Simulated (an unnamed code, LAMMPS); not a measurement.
**N in place of O at several sites of glassy 39BaO-61TiO2 (mol %) (94 atoms)**

Aim: make N in place of O at several sites of glassy 39BaO-61TiO2 (mol %) (94 atoms), relax each, and compare their energies.

Program: the unnamed code. Level of theory: Kohn-Sham DFT, PBE, PAW (set soft_2), plane waves. Results are calculated unless marked as measured.

## (1) Starting point

The cell holds 94 atoms: 14 Ba, 22 Ti and 58 O. Its edges and angles: a = 11.335 Å, b = 11.335 Å, c = 11.335 Å, α = 90.0°, β = 90.0°, γ = 90.0°. 94 atoms (14 Ba, 22 Ti, 58 O) placed at random at 4.7 g/cm³, melted at 4000 K for 10 ps at fixed volume with the Morse and Coulomb pair potential with partial charges (Pedone, Malavasi, Menziani, Cormack and Segre, J. Phys. Chem. B 110, 11780 (2006)). Quenched from 4000 K to 300 K at 50 K/ps and fixed volume, held 10 ps at zero pressure, then minimised at fixed cell.

What the set-up can't give: The quench rate of 50 K/ps is many orders above laboratory rates, so the cell is likely richer in defects and strain than a real sample. The network of bonds at the start is that of the classical potential that made the cell, and needn't be the one that DFT or experiment would give. The Brillouin zone is sampled at Γ only, in a cell whose shortest periodic width is 11 Å. Spin–orbit coupling is left out, which matters for the levels of the heavy elements.

## (2) Single point at the start

A single point comes first, to see the forces before anything moves.

The input, input.yaml:

```yaml
crystal:
  lattice:
    - [11.33512, 0.0, 0.0]
    - [0.0, 11.33512, 0.0]
    - [0.0, 0.0, 11.33512]
  atoms:
    - { symbol: Ba, position: [0.67328, 0.91491, 0.90609] }
    - { symbol: Ba, position: [0.71754, 0.17376, 0.13267] }
    - { symbol: Ba, position: [0.19606, 0.12174, 0.24603] }
    - { symbol: Ba, position: [0.9816, 0.66978, 0.24039] }
    - { symbol: Ba, position: [0.25928, 0.75016, 0.79577] }
    - { symbol: Ba, position: [0.14156, 0.18805, 0.61913] }
    - { symbol: Ba, position: [0.39702, 0.96273, 0.59145] }
    - { symbol: Ba, position: [0.80281, 0.38427, 0.5913] }
    - { symbol: Ba, position: [0.41518, 0.00087, 0.93077] }
    - { symbol: Ba, position: [0.69607, 0.9343, 0.55115] }
    - { symbol: Ba, position: [0.69351, 0.4418, 0.91908] }
    - { symbol: Ba, position: [0.47547, 0.60681, 0.09218] }
    - { symbol: Ba, position: [0.87671, 0.66694, 0.90589] }
    - { symbol: Ba, position: [0.84745, 0.67293, 0.55133] }
    - { symbol: Ti, position: [0.49094, 0.96713, 0.26605] }
    - { symbol: Ti, position: [0.17348, 0.19943, 0.93691] }
    - { symbol: Ti, position: [0.48645, 0.68334, 0.43407] }
    - { symbol: Ti, position: [0.25174, 0.7917, 0.15013] }
    - { symbol: Ti, position: [0.60466, 0.19952, 0.76041] }
    - { symbol: Ti, position: [0.59276, 0.20583, 0.43198] }
    - { symbol: Ti, position: [0.94449, 0.38433, 0.10567] }
    - { symbol: Ti, position: [0.7023, 0.48377, 0.28825] }
    - { symbol: Ti, position: [0.16733, 0.50545, 0.99354] }
    - { symbol: Ti, position: [0.96871, 0.92281, 0.76459] }
    - { symbol: Ti, position: [0.3773, 0.42686, 0.78894] }
    - { symbol: Ti, position: [0.09914, 0.49537, 0.68995] }
    - { symbol: Ti, position: [0.21784, 0.64596, 0.44083] }
    - { symbol: Ti, position: [0.34448, 0.37666, 0.38505] }
    - { symbol: Ti, position: [0.73428, 0.81346, 0.20682] }
    - { symbol: Ti, position: [0.56658, 0.66574, 0.73484] }
    - { symbol: Ti, position: [0.89408, 0.18596, 0.86401] }
    - { symbol: Ti, position: [0.09072, 0.9065, 0.49923] }
    - { symbol: Ti, position: [0.89788, 0.097, 0.3712] }
    - { symbol: Ti, position: [0.43275, 0.26944, 0.11086] }
    - { symbol: Ti, position: [0.98665, 0.96336, 0.0653] }
    - { symbol: Ti, position: [0.05318, 0.37471, 0.40036] }
    - { symbol: O, position: [0.74385, 0.11965, 0.38224] }
    - { symbol: O, position: [0.94652, 0.5355, 0.7225] }
    - { symbol: O, position: [0.82444, 0.51475, 0.38528] }
    - { symbol: O, position: [0.76212, 0.24494, 0.79021] }
    - { symbol: O, position: [0.13729, 0.55251, 0.84439] }
    - { symbol: O, position: [0.04307, 0.40151, 0.56338] }
    - { symbol: O, position: [0.32852, 0.45837, 0.94013] }
    - { symbol: O, position: [0.13217, 0.3478, 0.0205] }
    - { symbol: O, position: [0.34628, 0.74256, 0.50209] }
    - { symbol: O, position: [0.09469, 0.7685, 0.43389] }
    - { symbol: O, position: [0.16481, 0.61188, 0.60056] }
    - { symbol: O, position: [0.85615, 0.85301, 0.10627] }
    - { symbol: O, position: [0.20145, 0.63521, 0.07667] }
    - { symbol: O, position: [0.43979, 0.56519, 0.75128] }
    - { symbol: O, position: [0.8676, 0.05596, 0.96598] }
    - { symbol: O, position: [0.95822, 0.98721, 0.46733] }
    - { symbol: O, position: [0.54636, 0.37026, 0.08289] }
    - { symbol: O, position: [0.48266, 0.13238, 0.18432] }
    - { symbol: O, position: [0.88257, 0.29118, 0.99473] }
    - { symbol: O, position: [0.27528, 0.70415, 0.28368] }
    - { symbol: O, position: [0.92251, 0.06926, 0.74186] }
    - { symbol: O, position: [0.51932, 0.81642, 0.34405] }
    - { symbol: O, position: [0.57267, 0.57129, 0.34515] }
    - { symbol: O, position: [0.63088, 0.67716, 0.89445] }
    - { symbol: O, position: [0.44639, 0.27775, 0.44768] }
    - { symbol: O, position: [0.79156, 0.82212, 0.35008] }
    - { symbol: O, position: [0.9938, 0.52205, 0.04785] }
    - { symbol: O, position: [0.57087, 0.04913, 0.72528] }
    - { symbol: O, position: [0.96361, 0.22862, 0.42587] }
    - { symbol: O, position: [0.84193, 0.83779, 0.72896] }
    - { symbol: O, position: [0.35928, 0.35007, 0.22902] }
    - { symbol: O, position: [0.67925, 0.55222, 0.70588] }
    - { symbol: O, position: [0.59361, 0.15815, 0.927] }
    - { symbol: O, position: [0.52277, 0.05324, 0.40142] }
    - { symbol: O, position: [0.01449, 0.87933, 0.90743] }
    - { symbol: O, position: [0.34422, 0.93069, 0.21628] }
    - { symbol: O, position: [0.65119, 0.33481, 0.34371] }
    - { symbol: O, position: [0.09574, 0.08761, 0.02617] }
    - { symbol: O, position: [0.35052, 0.52511, 0.43473] }
    - { symbol: O, position: [0.11466, 0.52722, 0.37618] }
    - { symbol: O, position: [0.48902, 0.80785, 0.75944] }
    - { symbol: O, position: [0.62192, 0.92263, 0.16855] }
    [... 10 atom lines left out ...]
    - { symbol: O, position: [0.34894, 0.80312, 0.02329] }
    - { symbol: O, position: [0.31905, 0.20736, 0.02049] }
    - { symbol: O, position: [0.01374, 0.35276, 0.24195] }
    - { symbol: O, position: [0.57996, 0.70766, 0.5641] }
    - { symbol: O, position: [0.08235, 0.89166, 0.65839] }
    - { symbol: O, position: [0.93905, 0.05933, 0.22325] }
kpoints:
  mp_grid: { grid: [1, 1, 1] }
hamiltonian:
  xc: pbe
scf:
  occupations: { method: gaussian, width: 0.05 }
output:
  forces: true
```

The run is started by

```
$ dft run input.yaml --threads 4 --pin off --max-ram 8192MiB --backend cpu --events-out ev --progress --plain --runs-dir out
```

Numbers of over 12 decimals in the logs are rounded to 6 here.

What it wrote:

```text
Engine: dft, aarch64-unknown-linux-gnu
Pseudopotentials: kind: paw
Pseudopotential: Ba, paw, valence charge 10, recommended cutoff 420 eV (normal), Ba.paw
Pseudopotential: Ti, paw, valence charge 12, recommended cutoff 420 eV (normal), Ti.paw
Pseudopotential: O, paw, valence charge 6, recommended cutoff 420 eV (normal), O.paw
[... 5 lines on functional and potentials left out ...]
Crystal: 94 atoms, lattice volume = 1456.392 Å³
Basis set: ecut = 420 eV, 28425 PW (Γ), exchange–correlation on 160×160×160 points (8 copies of the dense FFT grid, shifted against one another)
Bands: 470, of which v1, the nominal top of the filled ones, is band 376 counted from 1 (375 counted from 0)
Symmetry: 1 space group operations
Space group: P1 (ITA 1), of the structure as read, at distance tolerance 1.1e-4 Å
k-points: 1
[... 7 lines on functional and potentials left out ...]
Initial density: superposition of atomic densities (neutral atoms: chi_scale 0, normalization atom), corrected by the library's trained network
Initial wavefunctions: pseudopotential atomic-orbital guess
Functional: x = pbe(κ = 0.804, μ = 0.219515), c = pbe(β = 0.066725)
SCF iter   1: F=—  HF=-171330.154791 eV  |F-HF|=—  |Δ(HF+E_count)|=         —  Δρ=3.42e-3  dr2=1.65e-1  ethr=1.77e-3  ⟨swp⟩=7.0  Hψ=2154  notcnv=0  defer=11
preconditioner: auto → Resta (q_TF=auto, 2.444 Å⁻¹)  ε∞=5.4  [insulator: Δε(μ)=2.426 eV  Ē_g=10.827 eV  σ=0.050 eV  W_gap=1.00  n_scr=364 (ndim 8)  ℏωp=22.8 eV  f_vac=0.065  D(μ)=0.00/eV (n_scr^D=0)  ε∞_Penn≈5.4]
SCF iter   2: F=—  HF=-171330.151794 eV  |F-HF|=—  |Δ(HF+E_count)|=   3.00e-3  Δρ=1.97e-3  dr2=3.78e-2  ethr=2.19e-5  ⟨swp⟩=2.0  Hψ=921  notcnv=0  defer=69
SCF iter   3: F=—  HF=-171330.153336 eV  |F-HF|=—  |Δ(HF+E_count)|=   1.54e-3  Δρ=9.56e-4  dr2=1.45e-2  ethr=5.02e-6  ⟨swp⟩=2.0  Hψ=720  notcnv=0  defer=35
automatic band count: iteration 3 solves 436 bands in place of 470: the levels show a gap, and the empty bands left out lie too high to hold charge; the band table lists the bands solved (type scf.n_extra_bands for more)
SCF iter   4: F=—  HF=-171330.155123 eV  |F-HF|=—  |Δ(HF+E_count)|=   1.79e-3  Δρ=3.54e-4  dr2=2.55e-3  ethr=1.92e-6  ⟨swp⟩=2.0  Hψ=622  notcnv=0  defer=35
SCF iter   5: F=—  HF=-171330.155185 eV  |F-HF|=—  |Δ(HF+E_count)|=   6.17e-5  Δρ=1.75e-4  dr2=5.13e-4  ethr=3.39e-7  ⟨swp⟩=2.0  Hψ=622  notcnv=0  defer=35
SCF iter   6: F=—  HF=-171330.155300 eV  |F-HF|=—  |Δ(HF+E_count)|=   1.15e-4  Δρ=1.01e-4  dr2=1.80e-4  ethr=6.82e-8  ⟨swp⟩=2.0  Hψ=756  notcnv=0  defer=35
SCF iter   7: F=—  HF=-171330.155373 eV  |F-HF|=—  |Δ(HF+E_count)|=   7.31e-5  Δρ=4.03e-5  dr2=3.06e-5  ethr=2.39e-8  ⟨swp⟩=2.0  Hψ=716  notcnv=0  defer=35
SCF iter   8: F=—  HF=-171330.152961 eV  |F-HF|=—  |Δ(HF+E_count)|=   2.41e-3  Δρ=2.43e-5  dr2=1.03e-5  ethr=4.06e-9  ⟨swp⟩=2.0  Hψ=803  notcnv=0  defer=43
SCF iter   9: F=—  HF=-171330.152964 eV  |F-HF|=—  |Δ(HF+E_count)|=   2.77e-6  Δρ=1.06e-5  dr2=1.98e-6  ethr=1.37e-9  ⟨swp⟩=2.0  Hψ=749  notcnv=0  defer=43
SCF iter  10: F=—  HF=-171330.152965 eV  |F-HF|=—  |Δ(HF+E_count)|=   9.78e-7  Δρ=5.47e-6  dr2=5.66e-7  ethr=2.63e-10  ⟨swp⟩=2.0  Hψ=716  notcnv=0  defer=43
SCF iter  11: F=—  HF=-171330.152965 eV  |F-HF|=—  |Δ(HF+E_count)|=   2.28e-7  Δρ=2.69e-6  dr2=1.20e-7  ethr=7.52e-11  ⟨swp⟩=2.0  Hψ=756  notcnv=0  defer=43
SCF iter  12: F=-171330.152965 eV  HF=-171330.152965 eV  |F-HF|=6.00e-9  |Δ(HF+E_count)|=   4.52e-8  Δρ=1.27e-6  dr2=2.72e-8  ethr=1.33e-11  ⟨swp⟩=4.0  Hψ=1544  notcnv=0
SCF 1 converged in 12 iterations: F = -171330.152965 eV  dr2 = 2.72e-8
  greatest PAW one-centre occupation: 0.999 electrons in one spin orbital (limit 2), on the Ti atom at site 26 (counted from 0), in its partial waves of l = 0
SCF converged after 12 iterations
Free energy (F): -171330.152965 eV
Harris-Foulkes:  -171330.152965 eV  (|F-HF|=6.00e-9)
Internal energy: -171330.152965 eV  (E = F + TS)
E sigma→0 (E₀):  -171330.152965 eV
Fermi energy:    8.394258 eV
--- Per-component energies (eV) ---
  E_band       = -5722.227819
  E_kinetic    = 18563.317924
  E_local      = -58283.824404  (includes V_loc(G=0)·N_el)
  E_nonlocal   = 3655.584514
  E_hartree    = 23354.701870
  E_xc         = -8825.552566
  E_vxc        = -10103.572983  (∫ρ·V_xc dr)
  E_paw        = -105333.061129  (= ΣΔE_a)
  E_vpaw       = -6263.275548  (= ΣTr[D̂ρ^β])
  E_aug_tail   = 0.143777  (compensation charges beyond the density's cutoff)
  E_ewald      = -44461.462951
  E_smearing   = -0.000000  (= −TS)
  E_closure    = 0.000000  (closes the sum)
  Σ components = -171330.152965   (vs F -171330.152965, Δ=0.00e0)
--- Forces (eV/Å), atoms counted from 1 ---
  atom   1  Ba     1.17008093    -0.14025581    -0.21136731
  atom   2  Ba    -0.02315849     0.00928780     0.02080506
  atom   3  Ba    -0.05202440    -0.04197834    -0.31078431
  atom   4  Ba     0.33529906    -0.19242112    -0.04950806
  atom   5  Ba    -0.12682360    -1.11973901     0.12276368
  atom   6  Ba    -0.34930510     0.34704745     0.81820991
  atom   7  Ba    -0.10880401    -0.35178419    -0.64797684
  atom   8  Ba    -0.17216676    -0.53377953    -0.05503956
  atom   9  Ba    -1.37681262     1.64021914     0.51855065
  atom  10  Ba     0.38165518     0.54620502    -0.75867815
  atom  11  Ba    -0.67414910    -0.79462285     0.03585448
  atom  12  Ba    -0.20839016    -0.01005473     0.14760769
  atom  13  Ba     0.76539836     0.30333366    -0.22806256
  atom  14  Ba     0.10752320    -0.16207791     0.02504510
[...]
atom  93  O      1.88105196    -0.84342534     0.39495333
  atom  94  O      0.60196242    -0.07053747    -1.26231875
  max |Σ_I F_I| component: 5.24e-5 eV/Å
```

Wall time 24 s (4 threads of Arm Neoverse V1, shared host); peak memory 2.1 GiB.

The r.m.s. force at the start is 0.72 eV/Å.

(Part 1 of 3 ends here.)

[Logs are printed without paths, hosts, clocks, repeated set-up lines and the standing remarks that a program may print on its own settings, such as how far it seeks lower states.]

[Hosts, paths, dates, database ids (printed as entryN), source tags and the programs' standing remarks are cut or masked in the printed files.]
